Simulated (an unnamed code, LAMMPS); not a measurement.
# Ionic liquid triethylsulfonium BF4- with Li salt at 350 K (168 atoms), the geometry as built

6 triethylsulfonium, 7 BF4-, 1 Li+ placed at random, at 1.24 g/cm³; overlaps pushed apart, then 10 ps at 700 K with stiff harmonic cages for PF6 and BF4 with UFF radii; Joung-Cheatham ions (J. Phys. Chem. B 112, 9020 (2008)); MMFF94 bonds, angles, torsions, charges and radii (Halgren, J. Comput. Chem. 17, 490 (1996)) in harmonic and 12-6 forms; charges of ions scaled by 0.8. Snapshot after 30 ps at 350 K and fixed volume.

Calculated values (unnamed code, Kohn-Sham DFT, PBE+D4, PAW (set soft_2), plane waves; cutoff 420 eV, Γ point, fixed occupations; density 1.24 g/cm³) for the geometry as built.

Cell vectors (Å):

```
12.118 0.000 0.000
0.000 12.118 0.000
0.000 0.000 12.118
```

Positions in Å, forces in eV/Å, q the Löwdin charge in e:

```csv
atom,x,y,z,q,fx,fy,fz
C1,8.049,7.249,7.776,-0.43,-1.280,-0.924,-1.045
C2,6.986,8.295,7.534,-0.33,0.190,0.486,1.125
S3,5.308,7.485,7.424,0.78,1.464,2.318,-0.059
C4,4.300,9.037,7.322,-0.32,-0.972,-0.747,1.097
C5,4.142,9.700,8.690,-0.46,-1.474,0.029,-0.481
C6,5.427,7.321,5.684,-0.35,-1.224,0.744,-2.378
C7,4.188,6.639,5.106,-0.46,1.018,-1.438,2.868
H8,9.016,7.694,7.643,0.23,0.814,0.061,-0.237
H9,7.809,6.509,6.959,0.17,1.086,-0.231,1.061
H10,7.981,6.885,8.832,0.18,-0.007,-0.293,-0.996
H11,7.174,9.051,6.717,0.22,-0.493,-0.840,0.490
H12,7.005,8.794,8.489,0.21,-0.647,1.094,0.399
H13,3.390,8.562,6.921,0.23,-0.347,0.443,0.396
H14,4.629,9.746,6.563,0.23,0.703,-0.152,-0.183
H15,3.399,10.534,8.536,0.20,0.659,-0.561,0.219
H16,5.062,10.111,9.048,0.21,0.831,0.562,0.080
H17,3.770,9.045,9.493,0.21,-0.159,-0.106,-0.270
H18,5.456,8.379,5.319,0.21,0.506,-0.728,-0.022
H19,6.293,6.758,5.360,0.22,0.536,-0.174,0.181
H20,3.294,7.069,5.486,0.20,-1.074,0.653,0.163
H21,4.200,6.618,4.063,0.25,0.105,-0.182,-1.822
H22,4.246,5.625,5.580,0.19,-0.428,0.187,-0.988
C23,11.585,11.749,8.175,-0.44,-1.183,1.187,-4.351
C24,0.650,11.634,8.977,-0.34,2.494,0.276,-0.592
S25,0.405,0.029,10.638,0.82,1.793,0.076,1.049
C26,0.922,1.758,10.522,-0.33,-0.509,0.255,-0.326
C27,1.117,2.425,11.844,-0.47,-0.175,0.045,-0.757
C28,1.949,11.428,11.325,-0.34,-0.211,-1.748,-1.095
C29,1.830,11.251,0.643,-0.45,-0.972,0.966,2.320
H30,11.682,11.105,7.227,0.21,0.172,0.763,1.160
H31,10.615,11.461,8.540,0.21,-0.463,0.087,0.807
H32,11.594,0.684,7.755,0.20,-0.835,-0.989,0.376
H33,0.973,10.601,8.997,0.23,0.390,-0.508,0.368
H34,1.501,0.189,8.552,0.19,-1.099,-1.225,0.566
H35,0.052,2.124,9.984,0.23,-0.008,0.729,-0.480
H36,1.876,1.809,9.984,0.19,-0.352,-0.240,-0.600
H37,1.282,3.499,11.722,0.23,-0.300,0.000,0.167
H38,0.343,2.149,0.393,0.23,-1.214,0.404,0.863
H39,1.972,1.986,0.128,0.20,1.985,-0.477,1.004
H40,2.900,11.851,10.977,0.20,-0.346,0.573,-0.255
H41,1.922,10.375,10.948,0.22,0.041,0.533,-0.292
H42,0.880,10.755,0.843,0.17,-0.296,-0.203,0.138
H43,2.566,10.571,1.023,0.25,0.839,-0.288,0.358
H44,1.808,0.062,1.259,0.20,0.336,-0.416,-0.284
C45,10.033,4.021,6.993,-0.45,-1.322,1.279,-1.511
C46,11.343,4.098,6.278,-0.35,-0.092,-1.920,0.323
S47,11.435,4.922,4.649,0.78,1.514,-2.284,1.575
C48,10.524,3.670,3.769,-0.36,-1.956,-0.944,1.517
C49,9.126,4.152,3.529,-0.45,-0.651,-0.480,-0.834
C50,1.012,4.231,4.342,-0.33,-0.382,1.321,-1.629
C51,1.402,4.668,2.947,-0.44,1.578,0.811,0.528
H52,9.586,4.994,6.748,0.17,-0.450,0.220,1.268
H53,9.319,3.315,6.545,0.20,0.485,-0.179,-0.119
H54,10.108,3.731,8.031,0.22,0.155,0.399,0.541
H55,11.608,3.044,6.148,0.21,0.482,-0.090,-0.839
H56,0.058,4.469,6.815,0.24,0.647,1.046,0.874
H57,10.459,2.670,4.289,0.20,0.792,0.919,-0.252
H58,10.910,3.603,2.813,0.25,1.443,-0.485,-2.095
H59,9.221,5.137,3.146,0.18,-0.250,1.181,-0.699
H60,8.702,3.540,2.693,0.22,-0.041,0.282,0.832
H61,8.473,4.237,4.388,0.20,-0.264,-0.400,0.308
H62,1.744,4.646,4.991,0.24,0.198,0.612,1.297
H63,1.007,3.179,4.472,0.24,-0.264,-1.181,0.224
H64,1.073,4.014,2.167,0.20,0.287,-0.714,-0.573
H65,2.509,4.930,2.979,0.22,-1.061,-0.920,-0.611
H66,0.971,5.621,2.701,0.18,-0.384,0.706,-0.136
C67,6.840,7.203,0.883,-0.46,0.772,-1.713,-0.722
C68,7.768,8.363,0.656,-0.31,-0.899,-0.851,-1.303
S69,8.797,8.131,11.208,0.72,0.866,1.165,1.711
C70,10.160,7.088,11.861,-0.33,-0.077,-0.982,0.326
C71,11.119,6.665,10.768,-0.46,0.245,0.047,1.241
C72,9.612,9.797,11.425,-0.35,-2.572,0.908,-1.464
C73,8.627,10.909,10.915,-0.46,0.901,-1.027,-2.441
H74,5.917,7.374,0.377,0.23,-0.920,-0.048,-0.691
H75,7.292,6.194,0.533,0.18,-0.635,1.349,0.665
H76,6.551,7.111,1.925,0.24,0.191,-0.023,0.460
H77,8.423,8.470,1.462,0.20,1.639,0.163,1.139
H78,7.241,9.302,0.554,0.24,-0.246,0.430,-0.277
H79,10.662,7.672,0.535,0.19,-0.135,-0.031,-0.260
H80,9.711,6.211,0.197,0.23,-0.543,-0.229,0.271
H81,10.696,6.181,9.904,0.21,-0.318,-0.357,-0.166
H82,11.499,7.602,10.493,0.21,1.230,1.219,-1.266
H83,11.980,6.101,11.196,0.23,-0.660,0.142,-0.127
H84,9.676,9.955,0.324,0.21,0.032,-0.229,2.659
H85,10.634,9.917,11.119,0.22,0.489,-0.445,-1.173
H86,7.588,10.923,11.228,0.21,-0.268,-0.728,0.669
H87,8.992,11.878,11.263,0.24,0.364,0.276,-0.547
H88,8.545,10.767,9.762,0.18,0.327,1.003,1.600
C89,5.820,1.498,11.732,-0.46,-0.173,-0.553,0.076
C90,5.312,2.920,11.585,-0.36,-0.905,-2.061,0.248
S91,4.599,3.220,9.968,0.76,1.924,1.675,0.378
C92,6.238,3.223,9.096,-0.31,-1.823,-0.555,-1.760
C93,5.907,3.412,7.615,-0.44,-0.372,0.277,-0.670
C94,4.538,5.070,10.120,-0.34,-1.907,0.607,-0.450
C95,3.285,5.551,9.381,-0.45,-0.182,-3.204,-0.862
H96,6.807,1.427,11.275,0.20,0.167,-0.340,0.059
H97,5.858,1.226,0.671,0.25,0.384,0.283,0.239
H98,5.166,0.702,11.349,0.18,-0.121,0.155,-0.445
H99,4.512,3.074,0.167,0.25,-0.322,0.568,0.649
H100,6.162,3.533,11.720,0.23,0.674,1.333,0.274
H101,6.643,2.243,9.297,0.24,0.495,-0.372,-0.074
H102,6.783,4.036,9.511,0.21,0.729,0.519,0.658
H103,5.497,4.410,7.312,0.16,0.431,-0.313,0.602
H104,5.085,2.738,7.311,0.21,0.475,-0.081,-0.032
H105,6.778,3.223,6.968,0.22,-0.185,-0.103,0.196
H106,5.404,5.564,9.714,0.19,0.814,-0.326,-0.533
H107,4.524,5.366,11.159,0.24,-0.318,-0.328,0.659
H108,3.327,5.201,8.306,0.18,-0.110,0.298,0.838
H109,2.375,5.087,9.821,0.20,0.362,0.158,-0.142
H110,3.093,6.567,9.369,0.23,-0.004,2.290,0.247
C111,0.797,8.130,3.399,-0.44,-2.338,-0.096,0.454
C112,0.079,9.505,3.632,-0.39,0.286,-2.972,0.623
S113,10.575,9.702,2.871,0.73,0.161,1.416,2.538
C114,10.317,11.501,3.358,-0.32,1.290,0.759,-1.420
C115,8.960,11.966,3.018,-0.45,0.459,0.603,0.614
C116,9.534,9.036,4.252,-0.32,0.089,0.149,0.217
C117,9.517,7.546,4.200,-0.46,-1.814,-0.786,1.392
H118,0.371,7.376,4.088,0.17,0.473,0.425,0.198
H119,0.510,7.725,2.433,0.19,0.449,0.151,-0.624
H120,1.867,8.217,3.494,0.24,0.399,0.075,-0.054
H121,0.730,10.208,3.285,0.26,1.502,2.477,-1.628
H122,0.041,9.713,4.689,0.24,-0.610,0.021,0.662
H123,10.508,11.693,4.389,0.23,0.373,-0.717,1.292
H124,11.116,12.061,2.851,0.22,0.091,-0.221,-0.399
H125,8.786,0.915,3.267,0.23,0.072,-0.562,-0.195
H126,8.721,11.738,2.029,0.21,-0.527,0.185,-2.051
H127,8.348,11.343,3.593,0.22,-1.740,-0.397,1.107
H128,9.892,9.414,5.273,0.22,-0.412,-0.022,-1.538
H129,8.505,9.331,3.994,0.23,0.257,0.706,0.194
H130,9.832,7.092,3.277,0.18,-0.270,-0.239,-0.619
H131,8.477,7.245,4.544,0.18,0.662,-0.020,-1.117
H132,10.057,7.067,4.985,0.21,1.171,0.022,0.579
B133,2.674,7.367,0.427,0.88,1.537,-0.965,0.394
F134,2.423,5.963,0.387,-0.40,-0.108,0.164,-0.369
F135,3.585,7.756,11.524,-0.40,0.098,0.016,-0.574
F136,3.403,7.599,1.640,-0.40,-0.913,0.356,-0.090
F137,1.483,8.046,0.220,-0.38,-0.547,0.567,0.420
B138,8.057,0.365,6.592,0.89,-2.754,0.471,2.219
F139,7.606,0.352,7.973,-0.43,0.448,-1.338,0.951
F140,9.118,1.210,6.655,-0.35,1.193,0.338,-1.385
F141,6.825,0.931,6.077,-0.41,0.467,0.232,-1.142
F142,8.258,11.229,6.045,-0.36,0.515,-0.186,0.016
B143,9.724,3.264,12.002,0.88,1.332,-3.520,2.398
F144,9.914,2.291,0.946,-0.45,-0.883,-1.371,1.431
F145,10.910,3.937,0.184,-0.38,0.401,2.149,-1.918
F146,8.588,3.944,0.141,-0.35,-1.298,1.520,-0.561
F147,9.616,2.353,10.926,-0.39,0.276,1.277,-1.413
B148,5.465,10.751,3.013,0.89,0.717,1.280,0.673
F149,6.124,9.566,3.350,-0.39,-0.275,-1.926,-0.793
F150,4.061,10.756,3.024,-0.36,0.735,-0.507,-0.535
F151,6.102,11.360,1.897,-0.39,-0.768,-0.705,-0.829
F152,5.933,11.544,4.086,-0.40,-0.636,1.340,1.380
B153,5.702,3.225,3.586,0.88,-3.665,-0.224,0.897
F154,4.848,3.365,2.390,-0.40,1.769,-0.814,0.222
F155,4.732,2.929,4.615,-0.42,-0.808,-0.888,0.916
F156,5.983,4.538,3.950,-0.37,2.276,0.510,-0.478
F157,6.536,2.082,3.772,-0.36,0.643,1.574,-1.655
B158,2.275,0.944,5.701,0.87,0.159,2.007,-3.300
F159,0.964,0.394,5.659,-0.38,0.790,-0.153,1.323
F160,2.379,2.245,6.351,-0.40,-0.312,-1.747,0.917
F161,2.463,1.346,4.299,-0.41,0.090,-0.583,0.412
F162,3.371,0.057,5.982,-0.38,-0.740,0.404,0.745
B163,0.312,7.399,7.503,0.88,0.215,0.506,-0.342
F164,11.300,6.645,7.834,-0.38,0.015,-0.719,-0.230
F165,0.665,8.212,8.528,-0.38,0.377,1.440,2.305
F166,12.048,8.280,6.468,-0.40,-0.069,-0.135,-1.149
F167,1.501,6.671,7.230,-0.40,-0.553,-0.657,-0.853
Li168,5.203,0.892,5.099,0.81,0.079,0.191,-0.420
```

The force components of 1.0 eV/Å r.m.s. hold both thermal displacement and the mismatch between the potential that made the cell and DFT, above all in bond lengths inside molecules. The network of contacts between molecules at the start is that of the classical potential that made the cell, and needn't be the one that DFT or experiment would give. The density was typed from a rule of thumb and may lie off the real one at this temperature. Only the Γ point is sampled, in a cell whose shortest periodic width is 12 Å. The Löwdin charges lack the electrons that the projection spills, 0.033 e an atom on average.

The r.m.s. force component is 1.00 eV/Å; the longest force, 4.66 eV/Å, acts on C23.

Run time: 8 s on 8 threads of AMD EPYC 9R45 (Zen 5), shared host (unnamed code, SCF and DOS, PBE+D4, LiB7H90C36S6F28, 168 atoms, k-mesh 1×1×1, cutoff 420 eV).

[Logs are printed without paths, hosts, clocks, repeated set-up lines and the standing remarks that a program may print on its own settings, such as how far it seeks lower states.]

[Hosts, paths, dates, database ids (printed as entryN), source tags and the programs' standing remarks are cut or masked in the printed files.]

[The MMFF94 radii named for the starting cell were scaled by 0.96; in molecules described by MMFF94, hydrogen bound to N, O or S took a small fixed 12-6 site in their place.]
